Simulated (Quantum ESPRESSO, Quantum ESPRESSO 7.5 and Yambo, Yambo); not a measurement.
**Quasiparticle gap of Mg2Si (Fm-3m) in Yambo**

Aim: the G0W0 gap of Mg2Si (Fm-3m) on PBE, step by step.

Calculated with Quantum ESPRESSO 7.5 and Yambo 5.3.0; PBE and many-body steps on it, plane waves.

This is a report of a sequence of runs, with most program output left out.

**1. Starting point**

The structure is cubic, space group Fm-3m (No. 225). The conventional cell has a = 6.350 Å, b = 6.350 Å, c = 6.350 Å, α = 90.00°, β = 90.00°, γ = 90.00°. Nearest to Mg lie 4 Si at 2.75 Å. Nearest to Si lie 8 Mg at 2.75 Å. Farther neighbours are not listed.

The cell and positions come from the Crystallography Open Database and are kept as given unless a step says otherwise.

**2. Ground state**

This step: Quantum ESPRESSO 7.5; DFT, PBE, plane waves, norm-conserving pseudopotentials.

The ground-state density comes first.

Input file pw.in:

```
&control
  calculation = 'scf'
  prefix = 'x'
  outdir = 'o'
  pseudo_dir = 'pseudo'
/
&system
  ibrav = 0
  nat = 3
  ntyp = 2
  ecutwfc = 76.0
  nbnd = 17
  force_symmorphic = .true.
/
&electrons
  conv_thr = 1e-10
  electron_maxstep = 80
  mixing_beta = 0.5
/
ATOMIC_SPECIES
  Mg 24.305 Mg.upf
  Si 28.085 Si.upf
CELL_PARAMETERS angstrom
  -0.0000000000 3.1750000000 3.1750000000
  3.1750000000 -0.0000000000 3.1750000000
  3.1750000000 3.1750000000 -0.0000000000
ATOMIC_POSITIONS crystal
  Mg 0.2500000000 0.2500000000 0.2500000000
  Mg 0.7500000000 0.7500000000 0.7500000000
  Si 0.0000000000 0.0000000000 0.0000000000
K_POINTS automatic
  6 6 6 0 0 0
```

Launch:

```
$ OMP_NUM_THREADS=1 mpirun -n 4 pw.x -nk 4 -in pw.in > pw.out
```

It took 7.1 s on 4 MPI ranks of Arm Neoverse V1, shared host; peak memory 0.29 GiB.

Numbers from this step:

```
total energy               : -3348.0865 eV
gap                        : 0.2028 eV
k of the valence top       : 0, 0, 0
k of the conduction bottom : 0, -0.5, -0.5
least direct gap           : 1.861 eV
```

The gap is indirect, with the least direct gap 1.66 eV higher.

**3. Bands along the symmetry lines**

The cheap functional maps the bands first; the places of the edges decide which points the dearer methods must see.

Input file pw.in:

```
&control
  calculation = 'bands'
  prefix = 'x'
  outdir = 'o'
  pseudo_dir = 'pseudo'
/
&system
  ibrav = 0
  nat = 3
  ntyp = 2
  ecutwfc = 76.0
  nbnd = 18
  force_symmorphic = .true.
/
&electrons
  conv_thr = 1e-9
  electron_maxstep = 80
  diago_full_acc = .true.
  diago_thr_init = 5e-6
/
ATOMIC_SPECIES
  Mg 24.305 Mg.upf
  Si 28.085 Si.upf
CELL_PARAMETERS angstrom
  -0.0000000000 3.1750000000 3.1750000000
  3.1750000000 -0.0000000000 3.1750000000
  3.1750000000 3.1750000000 -0.0000000000
ATOMIC_POSITIONS crystal
  Mg 0.2500000000 0.2500000000 0.2500000000
  Mg 0.7500000000 0.7500000000 0.7500000000
  Si 0.0000000000 0.0000000000 0.0000000000
K_POINTS crystal
  50
  0.00000000 0.00000000 0.00000000 1
  0.06250000 0.00000000 0.06250000 1
  0.12500000 0.00000000 0.12500000 1
  0.18750000 0.00000000 0.18750000 1
  0.25000000 0.00000000 0.25000000 1
  0.31250000 0.00000000 0.31250000 1
  0.37500000 0.00000000 0.37500000 1
  0.43750000 0.00000000 0.43750000 1
  0.50000000 0.00000000 0.50000000 1
  0.51562500 0.03125000 0.51562500 1
  0.53125000 0.06250000 0.53125000 1
  0.54687500 0.09375000 0.54687500 1
  0.56250000 0.12500000 0.56250000 1
  0.57812500 0.15625000 0.57812500 1
  0.59375000 0.18750000 0.59375000 1
  0.60937500 0.21875000 0.60937500 1
  0.62500000 0.25000000 0.62500000 1
  0.37500000 0.37500000 0.75000000 1
  0.32812500 0.32812500 0.65625000 1
  0.28125000 0.28125000 0.56250000 1
  0.23437500 0.23437500 0.46875000 1
  0.18750000 0.18750000 0.37500000 1
  0.14062500 0.14062500 0.28125000 1
  0.09375000 0.09375000 0.18750000 1
  0.04687500 0.04687500 0.09375000 1
  0.00000000 0.00000000 0.00000000 1
  0.06250000 0.06250000 0.06250000 1
  0.12500000 0.12500000 0.12500000 1
  0.18750000 0.18750000 0.18750000 1
  0.25000000 0.25000000 0.25000000 1
  0.31250000 0.31250000 0.31250000 1
  0.37500000 0.37500000 0.37500000 1
  0.43750000 0.43750000 0.43750000 1
  0.50000000 0.50000000 0.50000000 1
  0.50000000 0.46875000 0.53125000 1
  0.50000000 0.43750000 0.56250000 1
  0.50000000 0.40625000 0.59375000 1
  0.50000000 0.37500000 0.62500000 1
  0.50000000 0.34375000 0.65625000 1
  0.50000000 0.31250000 0.68750000 1
  0.50000000 0.28125000 0.71875000 1
  0.50000000 0.25000000 0.75000000 1
  0.50000000 0.21875000 0.71875000 1
  0.50000000 0.18750000 0.68750000 1
  0.50000000 0.15625000 0.65625000 1
  0.50000000 0.12500000 0.62500000 1
  0.50000000 0.09375000 0.59375000 1
  0.50000000 0.06250000 0.56250000 1
  0.50000000 0.03125000 0.53125000 1
  0.50000000 0.00000000 0.50000000 1
```

Wall time 6.5 s (4 MPI ranks); peak memory 0.24 GiB.

Numbers from this step:

```yaml
gap: 0.2027 eV
k_of_the_valence_top: 0, 0, 0
k_of_the_conduction_bottom: 0.5, 0, 0.5
least_direct_gap: 1.861 eV
```

The gap is 0.203 eV, as in the run before at this level.

The electronic bands at the labelled points (eV, zero at the top of the highest filled band):

```tsv
point	band 9	band 10	band 11	band 12	band 13	band 14	band 15	band 16
Γ	-9.12	0.00	0.00	0.00	1.86	2.56	2.56	2.56
halfway	-8.39	-2.42	-1.26	-1.26	1.22	1.79	4.80	4.80
X	-7.13	-4.44	-1.95	-1.95	0.20	0.41	7.94	7.94
halfway	-7.12	-4.33	-2.60	-1.87	0.39	1.26	7.04	7.29
U	-7.15	-4.01	-3.44	-1.63	0.70	2.98	5.86	6.08
jump to K	-7.15	-4.01	-3.44	-1.63	0.70	2.98	5.86	6.08
halfway	-8.32	-2.90	-1.97	-0.39	2.37	3.38	3.46	3.79
Γ	-9.12	0.00	0.00	0.00	1.86	2.56	2.56	2.56
halfway	-8.58	-2.79	-0.43	-0.43	1.65	3.02	3.02	4.82
L	-7.69	-4.76	-0.70	-0.70	1.25	2.55	2.55	5.01
halfway	-7.43	-4.38	-2.49	-1.47	2.16	2.40	4.51	5.07
W	-7.08	-3.60	-3.60	-2.66	2.67	3.57	3.57	3.90
halfway	-7.11	-4.23	-2.66	-2.37	1.17	1.50	5.87	6.01
X	-7.13	-4.44	-1.95	-1.95	0.20	0.41	7.94	7.94
```

**4. Empty states on the mesh, 4×4×4 mesh, 279 bands**

The sums over transitions need many empty states on a uniform mesh; this step solves for them.

Input file pw.in:

```
&control
  calculation = 'nscf'
  prefix = 'x'
  outdir = 'o'
  pseudo_dir = 'pseudo'
/
&system
  ibrav = 0
  nat = 3
  ntyp = 2
  ecutwfc = 76.0
  nbnd = 279
  force_symmorphic = .true.
/
&electrons
  conv_thr = 1e-9
  electron_maxstep = 80
  diago_full_acc = .true.
  diago_thr_init = 5e-6
/
ATOMIC_SPECIES
  Mg 24.305 Mg.upf
  Si 28.085 Si.upf
CELL_PARAMETERS angstrom
  -0.0000000000 3.1750000000 3.1750000000
  3.1750000000 -0.0000000000 3.1750000000
  3.1750000000 3.1750000000 -0.0000000000
ATOMIC_POSITIONS crystal
  Mg 0.2500000000 0.2500000000 0.2500000000
  Mg 0.7500000000 0.7500000000 0.7500000000
  Si 0.0000000000 0.0000000000 0.0000000000
K_POINTS automatic
  4 4 4 0 0 0
```

Wall time 33 s (4 MPI ranks); peak memory 0.68 GiB.

This step gave:

```
gap                                                           : 0.2027 eV
k of the valence top                                          : 0, 0, 0
k of the conduction bottom                                    : 0, -0.5, -0.5
least direct gap                                              : 1.861 eV
k points computed                                             : 8
lowest point of the top converged band, above the valence top : 137.5395 eV
```

On this mesh the gap is 0.203 eV.

**5. Conversion and set-up**

This step: Yambo 5.3.0; conversion and set-up on PBE, plane waves, norm-conserving pseudopotentials.

The states are converted to the many-body program's format and the q mesh is built.

Launch:

```
$ (cd o/x.save; p2y > p2y.log; mv SAVE ../..); yambo > setup.log
```

**6. Screening and self-energy, 4×4×4 mesh, 279 bands, screening to 210.9 eV**

G0W0 replaces the xc potential by the self-energy, built once from these orbitals. Only a window of levels is corrected, while the sums run over the empty bands that the input names.

This step: G0W0 on PBE, plane waves, norm-conserving pseudopotentials.

Input file gw1.in:

```
HF_and_locXC
gw0
dyson
ppa
em1d
rim_cut
RandQpts= 1000000
RandGvec= 1 RL
EXXRLvcs= 76 Ry
VXCRLvcs= 304 Ry
Chimod= "HARTREE"
% BndsRnXp
 1 | 279 |
%
NGsBlkXp= 15.5 Ry
% LongDrXp
 1 | 1 | 1 |
%
% GbndRnge
 1 | 279 |
%
DysSolver= "n"
ExtendOut
PPAPntXp= 27.21138 eV
% QPkrange
 1 | 1 | 11 | 14 |
 7 | 7 | 11 | 14 |
%
```

Launch:

```
$ OMP_NUM_THREADS=1 mpirun -n 4 yambo -F gw1.in -J gw1 -C gw1 > gw1.log
```

Numbers from this step:

```yaml
g0w0_gap_on_the_points_computed: 0.6727 eV
starting_gap_on_the_mesh: 0.2027 eV
k_of_the_valence_top: 0, 0, 0
k_of_the_conduction_bottom: 0, -0.5, -0.5
least_direct_g0w0_gap_on_the_computed_points: 2.363 eV
z_at_the_valence_top: 0.7603
z_at_the_conduction_bottom: 0.7825
```

The gap on the mesh goes from 0.20 eV to 0.67 eV, a correction of +0.47 eV.

Limits: finite bands, cutoff and mesh; coarse k mesh. v1 is the top filled band, c1 the lowest empty one. The levels before and after the correction (eV, zero at the valence-band top of each column):

```tsv
	conduction bottom	valence top
Kohn-Sham	0.20	0.00
G0W0	0.67	0.00
```

```tsv
	level	energy (eV)
Kohn-Sham	Γ v2-v1	0.000
Kohn-Sham	Γ c1	1.861
Kohn-Sham	Γ c2	2.564
Kohn-Sham	(0 -0.5 -0.5) v2-v1	-1.947
Kohn-Sham	(0 -0.5 -0.5) c1	0.203
Kohn-Sham	(0 -0.5 -0.5) c2	0.407
G0W0	Γ v2-v1	0.000
G0W0	Γ c1	2.363
G0W0	Γ c2	3.297
G0W0	(0 -0.5 -0.5) v2-v1	-1.940
G0W0	(0 -0.5 -0.5) c1	0.673
G0W0	(0 -0.5 -0.5) c2	1.038
```

**7. Where the time went**

Times are wall times on the hardware named with each run, good to a factor of about two.

```tsv
step	time	memory (GiB)
ground state	7.1 s	0.29
bands along the symmetry lines	6.5 s	0.24
empty states on the mesh	33 s	0.68
```

**8. What came out**

```
PBE gap              : 0.20 eV, indirect
G0W0 gap on the mesh : 0.67 eV
GW settings          : 4×4×4 mesh, 279 bands, screening to 210.9 eV, Godby-Needs plasmon pole
known limits         : not at the basis limit; coarse k mesh
```

What this shows: G0W0 moves the gap on the mesh from 0.20 eV to 0.67 eV (+0.47 eV), with Z of 0.76 and 0.78 at the edges. Only 2 of the mesh's irreducible points were corrected, so a valley elsewhere could overtake. The dearest step here is «screening and self-energy». Bands and cutoff are finite, so the gap is not at the basis limit. The miss can reach some tenths of an eV and take either sign; the mesh is an error of its own. In the G0W0 run levels were corrected at 2 k points alone, so a gap called «on the mesh» is the least over those, and an edge elsewhere would be missed. The 4×4×4 mesh is coarse for this cell, which bears on the long-range parts of exchange and screening.

[Paths, hosts, dates, memory and timing lines, banners, echoed tables and standing remarks are left out of the program output.]

[Logs are printed without paths, hosts, clocks, repeated set-up lines and the standing remarks that a program may print on its own settings, such as how far it seeks lower states.]

[Runs of the session that timed out or met a known fault of the program may be left out.]

[Hosts, paths, dates, database ids (printed as entryN), source tags and the programs' standing remarks are cut or masked in the printed files.]
